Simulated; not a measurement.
# V_K (+1) in a 54-atom cell of K2TiF6 (P-3m1)

Wanted: the geometry of V_K at charge +1 in K2TiF6 (P-3m1), and the states that it brings. We take a cell of 54 host atoms with 1 K taken out.

Method: plane-wave PAW DFT, PBEsol and r2SCAN; relaxation and single points of a defect supercell at fixed charge in a uniform background.

Most raw output is cut from this account.

## 1. The structure

The cell holds 53 atoms: 11 K, 6 Ti and 36 F. Its edges and angles: a = 9.892 Å, b = 9.892 Å, c = 9.271 Å, α = 90.0°, β = 90.0°, γ = 120.0°. It derives from K2TiF6 (space group P-3m1). Nearest the centre at fractional (0.667, 0.667, 0.650): F44 at 2.81 Å, F37 at 2.81 Å, F41 at 2.81 Å, F51 at 2.88 Å, F50 at 2.88 Å, F46 at 2.88 Å, F47 at 2.88 Å, F49 at 2.88 Å. The cell carries charge +1.

Screening for the image-charge correction: ε∞ = (2.35, 2.35, 2.30), ε0 = (9.46, 9.46, 10.69), from a response run on this crystal (DFPT, PBEsol) at that run's own cell.

The cell's shortest repeat is 9.3 Å.

## 2. Geometry, PBEsol

Random displacements of about 0.05 Å break the site symmetry at the start, so that the relaxation can reach a distorted minimum if there is one. Forces are taken at one point at (¼, ¼, ¼). The cell holds 1 electron fewer than the neutral one, with a uniform background that keeps it neutral on the whole.

A first try with fixed occupations did not converge (100 cycles in all, 95 s). This run has a Fermi–Dirac width of 0.01 eV.

The input, qp1.relax_smeared/input.yaml:

```yaml
crystal:
  lattice:
    - [8.56710139, 4.94621829, 0.0]
    - [-8.56710139, 4.94621829, 0.0]
    - [0.0, 0.0, 9.27079575]
  atoms:
    - { symbol: K, position: [0.0, 0.66666667, 0.34990606] }
    - { symbol: K, position: [0.33333333, 0.33333333, 0.34990606] }
    - { symbol: K, position: [0.66666667, 0.0, 0.34990606] }
    - { symbol: K, position: [0.0, 0.33333333, 0.15009394] }
    - { symbol: K, position: [0.33333333, 0.0, 0.15009394] }
    - { symbol: K, position: [0.66666667, 0.66666667, 0.15009394] }
    - { symbol: Ti, position: [0.0, 0.0, 0.0] }
    - { symbol: Ti, position: [0.33333333, 0.66666667, 0.0] }
    - { symbol: Ti, position: [0.66666667, 0.33333333, 0.0] }
    - { symbol: F, position: [0.15707123, 0.0, 0.38727706] }
    - { symbol: F, position: [0.49040457, 0.66666667, 0.38727706] }
    - { symbol: F, position: [0.8237379, 0.33333333, 0.38727706] }
    - { symbol: F, position: [0.0, 0.15707123, 0.38727706] }
    - { symbol: F, position: [0.33333333, 0.8237379, 0.38727706] }
    - { symbol: F, position: [0.66666667, 0.49040457, 0.38727706] }
    - { symbol: F, position: [0.1762621, 0.50959543, 0.38727706] }
    - { symbol: F, position: [0.50959543, 0.1762621, 0.38727706] }
    - { symbol: F, position: [0.84292877, 0.84292877, 0.38727706] }
    - { symbol: F, position: [0.15707123, 0.15707123, 0.11272294] }
    - { symbol: F, position: [0.49040457, 0.8237379, 0.11272294] }
    - { symbol: F, position: [0.8237379, 0.49040457, 0.11272294] }
    - { symbol: F, position: [0.1762621, 0.66666667, 0.11272294] }
    - { symbol: F, position: [0.50959543, 0.33333333, 0.11272294] }
    - { symbol: F, position: [0.84292877, 0.0, 0.11272294] }
    - { symbol: F, position: [0.0, 0.84292877, 0.11272294] }
    - { symbol: F, position: [0.33333333, 0.50959543, 0.11272294] }
    - { symbol: F, position: [0.66666667, 0.1762621, 0.11272294] }
    - { symbol: K, position: [0.0, 0.66666667, 0.84990606] }
    - { symbol: K, position: [0.33333333, 0.33333333, 0.84990606] }
    - { symbol: K, position: [0.66666667, 0.0, 0.84990606] }
    - { symbol: K, position: [0.0, 0.33333333, 0.65009394] }
    - { symbol: K, position: [0.33333333, 0.0, 0.65009394] }
    - { symbol: Ti, position: [0.0, 0.0, 0.5] }
    - { symbol: Ti, position: [0.33333333, 0.66666667, 0.5] }
    - { symbol: Ti, position: [0.66666667, 0.33333333, 0.5] }
    - { symbol: F, position: [0.15707123, 0.0, 0.88727706] }
    - { symbol: F, position: [0.49040457, 0.66666667, 0.88727706] }
    - { symbol: F, position: [0.8237379, 0.33333333, 0.88727706] }
    - { symbol: F, position: [0.0, 0.15707123, 0.88727706] }
    - { symbol: F, position: [0.33333333, 0.8237379, 0.88727706] }
    - { symbol: F, position: [0.66666667, 0.49040457, 0.88727706] }
    - { symbol: F, position: [0.1762621, 0.50959543, 0.88727706] }
    - { symbol: F, position: [0.50959543, 0.1762621, 0.88727706] }
    - { symbol: F, position: [0.84292877, 0.84292877, 0.88727706] }
    - { symbol: F, position: [0.15707123, 0.15707123, 0.61272294] }
    - { symbol: F, position: [0.49040457, 0.8237379, 0.61272294] }
    - { symbol: F, position: [0.8237379, 0.49040457, 0.61272294] }
    - { symbol: F, position: [0.1762621, 0.66666667, 0.61272294] }
    - { symbol: F, position: [0.50959543, 0.33333333, 0.61272294] }
    - { symbol: F, position: [0.84292877, 0.0, 0.61272294] }
    - { symbol: F, position: [0.0, 0.84292877, 0.61272294] }
    - { symbol: F, position: [0.33333333, 0.50959543, 0.61272294] }
    - { symbol: F, position: [0.66666667, 0.1762621, 0.61272294] }
  host:
    repeats: [1, 1, 2]
    atoms:
      - { symbol: K, position: [0.0, 0.66666667, 0.69981213] }
      - { symbol: K, position: [0.33333333, 0.33333333, 0.69981213] }
      # ... 25 more atoms of the perfect host
total_charge: 1
basis:
  ecutwfc: 420
  xc_grid: 2
hamiltonian:
  xc: pbesol
kpoints:
  mp_grid: { grid: [1, 1, 1], shift: [0.25, 0.25, 0.25] }
scf:
  occupations: { method: fermi_dirac, width: 0.01 }
  max_iter: 100
output:
  forces: true
  charged_corrections:
    epsilon: [2.35, 2.35, 2.3]
    static_epsilon: [9.46, 9.46, 10.69]
    defect_position: [0.666667, 0.666667, 0.650094]
relax:
  f_tol: 0.02
  max_steps: 80
  random_displacement: { amplitude: 0.05, seed: 8946 }
checkpoint:
  write: "../qp1.relax_smeared.run"
  compress: false
  write_wavefunctions: true
  write_every: 100000
```

Launch:

```sh
$ dft run input.yaml --threads 4 --pin off --max-ram 7536MiB --backend cpu --events-out ev --progress --plain --runs-dir out
```

It took 3 min on 4 threads of Arm Neoverse N1, shared host; peak memory 1.5 GiB; 11 min of CPU time.

Step by step:

```
step  energy less that of the first step (eV)  largest force component (eV/Å)
   1                                   0.0000                          1.5108
   2                                  -0.4609                          0.7695
   3                                  -0.6166                          0.0638
   4                                  -0.6198                          0.0280
   5                                  -0.6206                          0.0045
```

The atoms that moved most (Å, from the sites as typed, ahead of the random displacement, the mean shift of all atoms taken out):

```
atom      dx      dy      dz  length
 K29   0.000   0.207  -0.134   0.247
 K28  -0.179  -0.103  -0.132   0.245
 K30   0.178  -0.103  -0.133   0.245
 F49   0.051  -0.081  -0.036   0.102
 F52  -0.052  -0.081  -0.034   0.102
 F50  -0.043   0.083  -0.034   0.100
 F51   0.042   0.083  -0.032   0.098
 F18   0.000   0.073  -0.064   0.097
```

The largest force component ends at 0.0045 eV/Å, within the tolerance of 0.02 eV/Å. The energy fell by 0.62 eV, counted from the randomly displaced start.

Neighbours of the ideal centre at the end:

```
atom  distance (Å)
 F44         2.893
 F41         2.895
 F37         2.899
 F47         2.966
 F51         2.967
 F50         2.973
 F46         2.977
 F49         2.978
 F52         2.984
```

## 3. Single point on the relaxed structure

The relaxed structure is kept and the sampling changed to a 2×2×2 shifted mesh. This run also reports how far each state near the gap is spread.

The sampling is now a 2×2×2 shifted mesh.

The input, qp1.point/input.yaml:

```yaml
crystal:
  checkpoint: "../qp1.relax_smeared.run"
  host: checkpoint
total_charge: 1
basis:
  ecutwfc: 420
  xc_grid: 2
hamiltonian:
  xc: pbesol
kpoints:
  mp_grid: { grid: [2, 2, 2], shift: [0.5, 0.5, 0.5] }
scf:
  occupations: { method: fermi_dirac, width: 0.01 }
  max_iter: 100
output:
  forces: true
  eigenvalues: true
  charged_corrections:
    epsilon: [2.35, 2.35, 2.3]
    static_epsilon: [9.46, 9.46, 10.69]
    defect_position: [0.666667, 0.666667, 0.650094]
  eigenstates: { localisation: true }
  populations: true
  band_densities: [{ bands: [v1, v1] }, { bands: [c1, c1] }]
  write_density: true
  write_potential: true
  volumetric_format: npy
  elf: true
checkpoint:
  read: "../qp1.relax_smeared.run"
  write: "../qp1.point.run"
  compress: false
  write_wavefunctions: false
  write_every: 100000
```

Wall time 2.6 min (4 threads); peak memory 3.8 GiB; 9.9 min of CPU time.

Under PBEsol at a 2×2×2 shifted mesh the largest force component on this structure is 0.02 eV/Å.

States next to the filling edge at the first k-point, on the run's own zero (eigenstates.tsv). The participation number counts the atoms that a state is spread over, of 53; bands count from 0.

```
spin  band  energy (eV)  occupation  participation  largest share on  share
both   206        0.984        1.99           32.3               F17   0.05
both   207        1.012        1.91           31.5               F19   0.05
both   208        1.017        1.84           28.8               F13   0.05
both   209        1.034        1.38           29.5               F17   0.07
both   210        1.044        0.86           30.4               F45   0.07
both   211        1.050        0.58           31.0               F14   0.05
both   212        6.160        0.00            8.2               Ti7   0.24
both   213        6.168        0.00            6.6               Ti9   0.24
both   214        6.173        0.00            7.2               Ti8   0.23
both   215        6.176        0.00            7.8              Ti34   0.20
both   216        6.180        0.00            6.8              Ti33   0.22
```

Valence electrons by atom (Löwdin), nearest atoms first, with the excess over far atoms of the same element, which can also hold differences between inequivalent host sites (the log counts sites from 0):

```
atom  distance from the centre (Å)  electrons  excess
 F44                          2.89      7.443  -0.016
 F41                          2.89      7.443  -0.016
 F37                          2.90      7.443  -0.016
 F47                          2.97      7.440  -0.018
 F51                          2.97      7.440  -0.018
 F50                          2.97      7.441  -0.018
 F46                          2.98      7.440  -0.018
 F49                          2.98      7.441  -0.018
```

Electrostatic potential energy in the ac plane at fractional y = 0.667, through the centre, with atoms of K and Ti and F within 0.45 Å of it. With pseudopotentials it is smooth inside the atoms' cores, unlike the true potential.

Values in eV, 13 rows by 16 columns, each cell a mean:
```
  1   7   8   2 -21 -30 -15 -18 -10   9   9   9   9   8   5  -1
-27   1   8   8   3   0   1 -31 -25   9  11  11  10   7  -8 -33
-27   1   8  10   9   9   9   6   8  11  11  11  10   7  -8 -33
  2   7   7   8  10   9  10  10  11  11  11  11  10   9   6   0
  9   6 -26 -23   4   3   6   9  10  11  11  11  10  10  10   9
  9   7 -19 -19 -14 -27 -14   5   9  10  11  11  10  10  10   9
  5   7   8   1 -26 -37 -25   1   8  10  11  11  10  10   8   5
-25  -2   7   6  -6 -16  -9 -29 -20   9  11  11  10   8   2 -21
-37  -8   7   9   8   7   5 -20 -14   9   9   9   9   8  -3 -33
 -8   4   9  10  10  10  10   9   8   5  -2   1   6   8   5  -6
  8   7  -9  -5   8   8   9   9   7  -9 -35 -28   0   8   9   8
 10   4 -33 -28  -5 -10   0   7   7  -7 -32 -25   1   8  10  10
  9   9   1  -4 -27 -36 -21   4   8   6   1   2   7   9   9   9
```
Columns run along a (9.9 Å; values clipped at the 3rd and 97th percentile), rows up along c (9.3 Å). Atoms in or near the plane, at fractional coordinates: K at (0.00, 0.35), K at (0.67, 0.15), Ti at (0.33, 0.00), F at (0.48, 0.38), F at (0.17, 0.12), K at (0.98, 0.84), Ti at (0.33, 0.50), F at (0.48, 0.90), F at (0.17, 0.61).

Valence density in the ac plane at fractional y = 0.667, through the centre, with atoms of K and Ti and F within 0.45 Å of it. It is the smooth field of the valence electrons, not physical close to the nuclei.

Ten steps, logarithmic in the rise over the least value, from '0' (0 e/Å³) to '9' (11 e/Å³), each cell a mean:
```
1100012689854553100000000011
4310011356547986200000001245
7520001122247996300000002467
7631001111135774200000002577
7531000000012332000000002577
5420000000000100000000001356
2111221100000000000000000122
0014664210000000000000000000
0036997421111000000000000000
0036997444421000000000000000
0024675578752100000000000000
0011333689963110000000000000
3210112589864442100000000012
6531011356656875200000000245
7642011122248996300000001367
7752001111136885200000001467
7641000000023543100000001357
4321000000001111123321000134
1112232100000001356642000011
0024664210000001467764100000
0136997421111002477764100000
0136997444321101367753100000
0024665578741100134431000000
0001223699862221011100000000
```
Columns run along a (9.9 Å), rows up along c (9.3 Å). Atoms in or near the plane, at fractional coordinates: K at (0.00, 0.35), K at (0.67, 0.15), Ti at (0.33, 0.00), F at (0.48, 0.38), F at (0.17, 0.12), K at (0.98, 0.84), Ti at (0.33, 0.50), F at (0.48, 0.90), F at (0.17, 0.61).

ELF in the ac plane at fractional y = 0.667, through the centre, with atoms of K and Ti and F within 0.45 Å of it. It is the smooth field of the valence electrons, not physical close to the nuclei.

Ten even steps from '0' (0.00) to '9' (0.86), each cell a mean:
```
3100000464635887300000000134
9720000145348789610000001589
9960000000168689610000003899
8971000000158998510000005997
9961000000025775200000005998
9720000000001221000000002799
5202554100000000000000000145
0037998510000000000000000000
0169878610000000000000000000
0169878423200000000000000000
0047886366630000000000000000
0003542451451122000000000000
6410000364643776300000000146
9961000135437898510000000589
8983000000168689610000002799
7994000000168898500000002898
9982000000047885100000001799
9730000000001320146641000378
2103564100000001599996100012
0048998410000003898998300000
0169778610000003997898300000
0169778423100001799997100000
0148985366620000279973000000
0013541541541331012210000000
```
Columns run along a (9.9 Å), rows up along c (9.3 Å). Atoms in or near the plane, at fractional coordinates: K at (0.00, 0.35), K at (0.67, 0.15), Ti at (0.33, 0.00), F at (0.48, 0.38), F at (0.17, 0.12), K at (0.98, 0.84), Ti at (0.33, 0.50), F at (0.48, 0.90), F at (0.17, 0.61).

## 4. Single point, r2SCAN

r2SCAN on the same structure is run to see how far the result rests on the functional, though not on the errors that semilocal functionals share; the sampling changes too, to one point at (¼, ¼, ¼), so differences hold both changes.

The sampling is now one point at (¼, ¼, ¼).

The input, qp1.r2scan/input.yaml:

```yaml
crystal:
  checkpoint: "../qp1.relax_smeared.run"
  host: checkpoint
total_charge: 1
basis:
  ecutwfc: 500
  xc_grid: 2
hamiltonian:
  xc: r2scan
kpoints:
  mp_grid: { grid: [1, 1, 1], shift: [0.25, 0.25, 0.25] }
scf:
  occupations: { method: fermi_dirac, width: 0.01 }
  max_iter: 100
output:
  forces: true
  eigenvalues: true
  charged_corrections:
    epsilon: [2.35, 2.35, 2.3]
    static_epsilon: [9.46, 9.46, 10.69]
    defect_position: [0.666667, 0.666667, 0.650094]
checkpoint:
  write: "../qp1.r2scan.run"
  compress: false
  write_wavefunctions: false
  write_every: 100000
```

Wall time 88 s (4 threads); peak memory 1.9 GiB.

Under r2SCAN at one point at (¼, ¼, ¼) the largest force component on this structure is 0.04 eV/Å. Filled and empty levels lie 0.00 eV apart, against 0.00 eV under PBEsol at the same k-points.

From the caveats of place-levels on the PBEsol run of this state at a 2×2×2 shifted mesh, each cut to its opening words:

- charge +1: it parts from the run at its places by a charge that spreads by about 3.6 Å along one vector (1.5 Å or more is wide), by its potential at epsilon [2.35, 2.35, [...]
- charge +1: its displacements don't fall off away from the defect: farther atoms stand 0.066 Å off the host's places

## 5. Outcome

| Property | Result |
| --- | --- |
| charge | +1 |
| total moment | none, the run has no spin polarisation |
| energy over the lowest state of this charge, uncorrected | 0.05 eV |
| energy gained in the first finished relaxation of this state as set up | 0.62 eV, from the randomly displaced start |
| largest displacement from the ideal sites (PBEsol) | 0.25 Å |
| atoms nearest to the centre (PBEsol) | F 2.89, F 2.89, F 2.90, F 2.97, F 2.97, F 2.97, F 2.98, F 2.98, F 2.98 Å |
| states at the filling edge | filled in part |

What this shows: At charge +1 the cell relaxes by 0.62 eV from its start (a figure that depends in part on that start) in its first finished relaxation; after the last one (PBEsol) atoms stand up to 0.25 Å from the ideal sites. place-levels (PBEsol) holds charge +1 at 2 μB (lowest) and 0 μB (0.05 eV over the lowest), and puts (+1/0) at 0.00 eV (with band filling) above the valence top, with a gap of 5.01 eV. Another run of this charge, with another spin or start, lies 0.05 eV lower under PBEsol at a 2×2×2 shifted mesh, a margin that sampling or further relaxation can turn. The energy fell by 0.621 eV from the randomly displaced start; against the sites as typed, K29 ends farthest off, by 0.25 Å, once the mean shift is taken out. Under PBEsol at a 2×2×2 shifted mesh, some levels at the filling edge are filled in part, under a smearing of 0.01 eV. Fixed occupations did not converge here, and a width of 0.01 eV did. Limits: PBEsol makes the gap too small and tends to spread out bound carriers.

[Logs are printed without paths, hosts, clocks, repeated set-up lines and the standing remarks that a program may print on its own settings, such as how far it seeks lower states.]

[Hosts, paths, dates, database ids (printed as entryN), source tags and the programs' standing remarks are cut or masked in the printed files.]

[A defect's name tells the site on which it was built; relaxed atoms can leave that site.]

[For some hosts the program warned that the k-mesh of the response run may be too coarse for force constants and the static dielectric constant; such warnings are not shown here.]
